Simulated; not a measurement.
# SiO2: what the settings do to the optical spectrum

Aim: to see which settings the spectrum of SiO2 depends on, and what each costs.

Calculated with an electronic-structure code; DFT, LDA, plane-wave PAW, default files, scalar-relativistic, independent-particle optical response without local fields.

Most raw output is cut from this account.

**1. Set-up**

The structure is monoclinic, space group C2 (No. 5). The conventional cell has a = 8.515 Å, b = 4.917 Å, c = 5.407 Å, α = 90.00°, β = 90.00°, γ = 90.00°. Si has 4 O at 1.60 to 1.62 Å nearest. Nearest to Si lie 4 O at 1.61 Å. Nearest to O lie 2 Si at 1.61 to 1.62 Å. Nearest to O lie 2 Si at 1.60 to 1.61 Å. O has 2 Si at 1.61 Å nearest. Farther neighbours and most contacts between anions are not listed.

**2. Spectrum**

The spectrum is a sum over vertical transitions between filled and empty bands at the fixed density, so many empty bands are needed.

input.yaml

```yaml
crystal:
  lattice:
    - [4.2573816869, -2.4585013378, 0.0]
    - [4.2573816869, 2.4585013378, 0.0]
    - [0.0, 0.0, 5.407]
  atoms:
    - { symbol: Si, position: [0.0, 0.5299, 0.8333] }
    - { symbol: Si, position: [0.52995, 0.47005, 0.5] }
    - { symbol: Si, position: [0.4701, 0.0, 0.1667] }
    - { symbol: O, position: [0.7321, 0.854, 0.9507] }
    - { symbol: O, position: [0.4139, 0.7329, 0.2853] }
    - { symbol: O, position: [0.146, 0.2679, 0.0493] }
    - { symbol: O, position: [0.5863, 0.1464, 0.3807] }
    - { symbol: O, position: [0.8536, 0.4137, 0.6193] }
    - { symbol: O, position: [0.2671, 0.5861, 0.7147] }
kpoints:
  mp_grid: { grid: [6, 6, 5] }
scf:
  occupations: { method: fixed }
hamiltonian:
  xc: lda
  pseudopotentials: { kind: paw }
output:
  optics:
    e_range: [0, 14]
    de: 0.05
    sigma: 0.1
    nscf_kmesh: { grid: [6, 6, 4] }
    bands: { spectra_wanted_up_to: 14 }
```

On the command line:

```bash
dft run input.yaml --threads 4 --pin off --max-ram 8192MiB --backend cpu --events-out ev --progress --plain --runs-dir out
```

Elapsed: 89 s, on 4 threads of Intel Xeon at 2.50GHz (Skylake/Cascade Lake), shared host; peak memory 1.5 GiB; 5.7 min of CPU time.

Numbers from this step:

| Quantity | Value |
| --- | --- |
| electronic dielectric constant ε∞, mean over x, y and z (by symmetry where fewer were run) | 2.630 |
| absorption onset, first axis (α over 10⁴ cm⁻¹, or the direct gap if that lies higher) | 7.150 eV |
| main peak of Im epsilon, first axis | 10.05 eV |
| least direct gap on the mesh | 6.069 eV |
| bands summed | 57 |
| spectra valid up to | 22.11 eV |
| program's estimate of the k-sum error in Im epsilon | 0.11 % |
| electrons in the f-sum | 25.23 |

The Im ε has structure finer than the step of the table below, so its rows give means over 0.5 eV, whole bins alone (the curve runs from 0 to 14 eV). Peaks (eV: height): E ∥ x 10.05: 4.16, 12.00: 2.84; E ∥ y 10.05: 4.13, 12.00: 2.86; E ∥ z 9.60: 3.74, 10.65: 3.28, 11.55: 3.43, 12.65: 2.82.

The Im ε by photon energy; means over each step:

```tsv
photon energy (eV)	E ∥ x	E ∥ y	E ∥ z
5.5	0	0	0
6.0	7.2e-4	9.1e-4	8.2e-5
6.5	0.00544	0.00614	0.00252
7.0	0.0411	0.0431	0.0279
7.5	0.411	0.409	0.434
8.0	0.739	0.740	0.783
8.5	1.04	1.04	1.12
9.0	1.90	1.91	2.67
9.5	2.88	2.88	3.60
10.0	3.94	3.92	2.84
10.5	3.35	3.41	2.92
11.0	2.61	2.62	2.41
11.5	2.50	2.47	2.88
12.0	2.75	2.77	2.44
12.5	2.45	2.46	2.61
13.0	2.28	2.27	2.20
13.5	2.26	2.26	1.86
```

**3. Scissors of 0.4 eV**

A scissors shift moves all empty bands up rigidly, as a cheap stand-in for the quasiparticle correction.

input.yaml, as its differences from that of step 2:

```diff
@@ -27,2 +27,3 @@
     sigma: 0.1
+    scissors: 0.4
     nscf_kmesh: { grid: [6, 6, 4] }
```

Elapsed: 92 s, on 4 threads; peak memory 1.5 GiB; 6 min of CPU time.

Read-outs, printed or worked out from the files:

| Quantity | Value |
| --- | --- |
| electronic dielectric constant ε∞, mean over x, y and z (by symmetry where fewer were run) | 2.582 |
| absorption onset, first axis (α over 10⁴ cm⁻¹, or the direct gap if that lies higher) | 7.538 eV |
| main peak of Im epsilon, first axis | 10.45 eV |
| least direct gap on the mesh | 6.469 eV |
| bands summed | 56 |
| spectra valid up to | 22.50 eV |
| electrons in the f-sum | 24.94 |

The runs together, line E ∥ x. Im ε, E ∥ x against photon energy; read off at these points:

```tsv
photon energy (eV)	base run	scissors of 0.4 eV
6.00	2.4e-4	0
6.50	0.00473	0.00113
7.00	0.0315	0.00616
7.50	0.433	0.0413
8.00	0.742	0.508
8.50	1.03	0.793
9.00	1.97	1.09
9.50	2.77	2.20
10.00	4.11	2.95
10.50	3.33	4.08
11.00	2.54	3.25
11.50	2.32	2.45
12.00	2.84	2.47
12.50	2.52	2.74
13.00	2.22	2.45
13.30	2.56	2.23
13.50	2.25	2.25
14.00	2.47	2.06
```

ε∞ goes from 2.63 to 2.58, the least direct gap goes from 6.07 to 6.47 eV, the onset goes from 7.15 to 7.54 eV and the main peak goes from 10.0 to 10.4 eV, at about the same cost.

**4. Scissors of 0.8 eV**

input.yaml, as its differences from that of step 3:

```diff
@@ -27,3 +27,3 @@
     sigma: 0.1
-    scissors: 0.4
+    scissors: 0.8
     nscf_kmesh: { grid: [6, 6, 4] }
```

It took 89 s on 4 threads; peak memory 1.4 GiB; 5.8 min of CPU time.

Read-outs, printed or worked out from the files:

| Quantity | Value |
| --- | --- |
| electronic dielectric constant ε∞, mean over x, y and z (by symmetry where fewer were run) | 2.537 |
| absorption onset, first axis (α over 10⁴ cm⁻¹, or the direct gap if that lies higher) | 7.928 eV |
| main peak of Im epsilon, first axis | 10.85 eV |
| least direct gap on the mesh | 6.869 eV |
| bands summed | 55 |
| spectra valid up to | 22.67 eV |
| program's estimate of the k-sum error in Im epsilon | 0.12 % |
| electrons in the f-sum | 24.63 |

The runs together, line E ∥ x. The Im ε, E ∥ x by photon energy; read off at these points:

```tsv
photon energy (eV)	base run	scissors of 0.8 eV
6.00	2.4e-4	0
6.50	0.00473	0
7.00	0.0315	0.00217
7.50	0.433	0.00924
8.00	0.742	0.0843
8.50	1.03	0.570
9.00	1.97	0.845
9.50	2.77	1.19
10.00	4.11	2.37
10.50	3.33	3.37
10.85	2.72	4.16
11.00	2.54	3.70
11.50	2.32	3.13
12.00	2.84	2.51
12.50	2.52	2.73
13.00	2.22	2.65
13.30	2.56	2.52
13.50	2.25	2.27
14.00	2.47	2.41
```

ε∞ goes from 2.63 to 2.54, the least direct gap goes from 6.07 to 6.87 eV, the onset goes from 7.15 to 7.93 eV and the main peak goes from 10.0 to 10.8 eV, at about the same cost.

**5. Scissors of 1.2 eV**

The gap is opened by hand; the transitions move up and the static response falls.

input.yaml, as its differences from that of step 4:

```diff
@@ -27,3 +27,3 @@
     sigma: 0.1
-    scissors: 0.8
+    scissors: 1.2
     nscf_kmesh: { grid: [6, 6, 4] }
```

Elapsed: 91 s, on 4 threads; peak memory 1.4 GiB; 5.9 min of CPU time.

Numbers from this step:

| Item | Value |
| --- | --- |
| electronic dielectric constant ε∞, mean over x, y and z (by symmetry where fewer were run) | 2.495 |
| absorption onset, first axis (α over 10⁴ cm⁻¹, or the direct gap if that lies higher) | 8.318 eV |
| main peak of Im epsilon, first axis | 11.25 eV |
| least direct gap on the mesh | 7.269 eV |
| bands summed | 54 |
| electrons in the f-sum | 24.29 |

The runs together, line E ∥ x. Im ε, E ∥ x against photon energy; read off at these points:

```tsv
photon energy (eV)	base run	scissors of 1.2 eV
6.00	2.4e-4	0
6.50	0.00473	0
7.00	0.0315	0
7.50	0.433	0.00293
8.00	0.742	0.0161
8.50	1.03	0.210
9.00	1.97	0.630
9.50	2.77	0.902
10.00	4.11	1.33
10.50	3.33	2.63
11.00	2.54	3.86
11.25	2.54	4.16
11.50	2.32	3.54
12.00	2.84	2.82
12.50	2.52	2.55
13.00	2.22	2.79
13.30	2.56	2.74
13.50	2.25	2.53
14.00	2.47	2.25
```

ε∞ goes from 2.63 to 2.50, the least direct gap goes from 6.07 to 7.27 eV, the onset goes from 7.15 to 8.32 eV and the main peak goes from 10.0 to 11.2 eV, at about the same cost.

**6. Scissors of 1.6 eV**

input.yaml, as its differences from that of step 5:

```diff
@@ -27,3 +27,3 @@
     sigma: 0.1
-    scissors: 1.2
+    scissors: 1.6
     nscf_kmesh: { grid: [6, 6, 4] }
```

Elapsed: 87 s, on 4 threads; peak memory 1.4 GiB; 5.6 min of CPU time.

This step gave:

```
electronic dielectric constant ε∞, mean over x, y and z (by symmetry where fewer were run) : 2.455
absorption onset, first axis (α over 10⁴ cm⁻¹, or the direct gap if that lies higher)      : 8.710 eV
main peak of Im epsilon, first axis                                                        : 11.65 eV
least direct gap on the mesh                                                               : 7.669 eV
bands summed                                                                               : 53
spectra valid up to                                                                        : 22.52 eV
electrons in the f-sum                                                                     : 23.93
```

The runs together, line E ∥ x. Im ε, E ∥ x against photon energy; read off at these points:

```tsv
photon energy (eV)	base run	scissors of 1.6 eV
6.000	2.4e-4	0
6.250	0.00256	0
6.500	0.00473	0
6.750	0.0123	0
7.000	0.0315	0
7.250	0.139	0
7.500	0.433	1.2e-5
7.750	0.601	0.00169
8.000	0.742	0.00372
8.250	0.873	0.00731
8.500	1.03	0.0242
8.750	1.25	0.0542
9.000	1.97	0.340
9.250	2.51	0.540
9.500	2.77	0.686
9.750	3.63	0.819
10.000	4.11	0.963
10.050	4.16	0.994
10.250	3.56	1.14
10.500	3.33	1.59
10.750	2.98	2.27
11.000	2.54	2.69
11.250	2.54	3.12
11.500	2.32	4.00
11.650	2.61	4.16
11.750	2.81	3.90
12.000	2.84	3.51
12.250	2.60	3.22
12.500	2.52	2.67
12.750	2.25	2.47
13.000	2.22	2.45
13.250	2.51	2.61
13.300	2.56	2.73
13.500	2.25	2.73
13.750	2.04	2.68
14.000	2.47	2.47
```

ε∞ goes from 2.63 to 2.46, the least direct gap goes from 6.07 to 7.67 eV, the onset goes from 7.15 to 8.71 eV and the main peak goes from 10.0 to 11.6 eV, at about the same cost.

**7. Scissors of 2 eV**

input.yaml, as its differences from that of step 6:

```diff
@@ -27,3 +27,3 @@
     sigma: 0.1
-    scissors: 1.6
+    scissors: 2.0
     nscf_kmesh: { grid: [6, 6, 4] }
```

Wall time 87 s (4 threads); peak memory 1.4 GiB; 5.6 min of CPU time.

Read-outs, printed or worked out from the files:

```
electronic dielectric constant ε∞, mean over x, y and z (by symmetry where fewer were run) : 2.418
absorption onset, first axis (α over 10⁴ cm⁻¹, or the direct gap if that lies higher)      : 9.102 eV
main peak of Im epsilon, first axis                                                        : 12.05 eV
least direct gap on the mesh                                                               : 8.069 eV
bands summed                                                                               : 52
spectra valid up to                                                                        : 22.30 eV
electrons in the f-sum                                                                     : 23.54
```

The runs together, line E ∥ x. Table of Im ε, E ∥ x by photon energy; read off at these points:

```tsv
photon energy (eV)	base run	scissors of 2 eV
6.00	2.4e-4	0
6.50	0.00473	0
7.00	0.0315	0
7.50	0.433	0
8.00	0.742	2.3e-4
8.50	1.03	0.00473
9.00	1.97	0.0315
9.50	2.77	0.433
10.00	4.11	0.742
10.50	3.33	1.03
11.00	2.54	1.97
11.50	2.32	2.77
12.00	2.84	4.11
12.50	2.52	3.33
13.00	2.22	2.54
13.30	2.56	2.55
13.50	2.25	2.32
14.00	2.47	2.84
```

ε∞ goes from 2.63 to 2.42, the least direct gap goes from 6.07 to 8.07 eV, the onset goes from 7.15 to 9.10 eV and the main peak goes from 10.0 to 12.0 eV, at about the same cost.

**8. Cost and result**

Times are for 4 threads of Intel Xeon at 2.50GHz (Skylake/Cascade Lake), shared host. The series side by side:

```tsv
no.	run	least direct gap on the mesh (eV)	absorption onset, first axis (α over 10⁴ cm⁻¹, or the direct gap if that lies higher) (eV)	electronic dielectric constant ε∞, mean over x, y and z (by symmetry where fewer were run)	main peak of Im epsilon, first axis (eV)	time	memory (GiB)
1	spectrum	6.069	7.150	2.630	10.05	89 s	1.5
2	scissors of 0.4 eV	6.469	7.538	2.582	10.45	92 s	1.5
3	scissors of 0.8 eV	6.869	7.928	2.537	10.85	89 s	1.4
4	scissors of 1.2 eV	7.269	8.318	2.495	11.25	91 s	1.4
5	scissors of 1.6 eV	7.669	8.710	2.455	11.65	87 s	1.4
6	scissors of 2 eV	8.069	9.102	2.418	12.05	87 s	1.4
```

**9. What came out**

* electronic dielectric constant ε∞, mean over x, y and z (by symmetry where fewer were run) (independent particles): 2.63
* absorption onset, first axis (α over 10⁴ cm⁻¹, or the direct gap if that lies higher): 7.15 eV
* main peak of Im epsilon, first axis: 10.0 eV

ε∞ moves most in “scissors of 2 eV” (-8 %), “scissors of 1.6 eV” (-7 %) and “scissors of 1.2 eV” (-5 %). The absorption coefficient passes 10⁴ cm⁻¹ only at 7.15 eV, 1.08 eV above the least direct gap: the lowest transitions are weak or forbidden for this polarisation, or few states take part. Across the runs of step 8 the least direct gap on the mesh runs from 6.07 eV (spectrum) to 8.07 eV (scissors of 2 eV). Excitons and phonon-assisted transitions are missing, and so are local fields; LDA gaps are as a rule too small, which pulls the onset down and ε∞ up. In the base run ε includes the program's bounded estimate of what the bands above those summed add.

[Logs are printed without paths, hosts, clocks, repeated set-up lines and the standing remarks that a program may print on its own settings, such as how far it seeks lower states.]

[Hosts, paths, dates, database ids (printed as entryN), source tags and the programs' standing remarks are cut or masked in the printed files.]
